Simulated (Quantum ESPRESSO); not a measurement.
Records of electronic-structure calculations.

### Energy mapping worked by hand: ZnCr2Se4

It takes space group Fd-3m (No. 227, cubic). Conventional cell: a = 10.440 Å, b = 10.440 Å, c = 10.440 Å, α = 90.00°, β = 90.00°, γ = 90.00°. Zn has 4 Se at 2.44 Å nearest. Cr has 6 Se at 2.51 Å nearest. Se has 1 Zn at 2.44 Å and 3 Cr at 2.51 Å nearest. Farther neighbours and most contacts between anions are not listed.

```yaml
method: PBE with U = 3.5 eV on Cr d (ortho-atomic projectors); plane waves with GBRV 1.5 PBE potentials, no spin-orbit coupling
program: Quantum ESPRESSO 7.5
settings_of_one_run: GBRV 1.5 PBE, cutoff 544.23 eV, 6×6×6 k-mesh, 97 bands, fermi-dirac occupations, smearing width 0.05 eV, collinear spin, SCF threshold 2.80e-8, Hubbard form dudarev, Hubbard projectors ortho-atomic, mesh matched on, starting moments on Cr, summing to 12 μB
cost: 3 runs, 51 min in all on 4 MPI ranks of Intel Xeon at 2.70GHz, shared host (the runs of this entry)
notes: The run is spin-polarised, with a total moment of 12.00 μB a cell (absolute 15.56).
effective_j1_cr_cr_at_3p69_a: 6.62 meV
largest_miss_on_the_orders_left_out: 0.080 meV
mean_field_ordering_temperature: 307 K
```

The model misses the order left out by 0.080 meV, 0.15 % of the largest energy difference, so it holds on this test. The largest moment changes by 1.6 % between the orders.

[Logs and program files are shortened in this print: banners, set-up blocks, solver, clock and traceback lines can be left out without a mark of their own.]

[Logs are printed without paths, hosts, clocks, repeated set-up lines and the standing remarks that a program may print on its own settings, such as how far it seeks lower states.]

[Hosts, paths, dates, database ids (printed as entryN), source tags and the programs' standing remarks are cut or masked in the printed files.]

[Where a cell is said to come from a database of computed structures, the database is the Materials Project.]
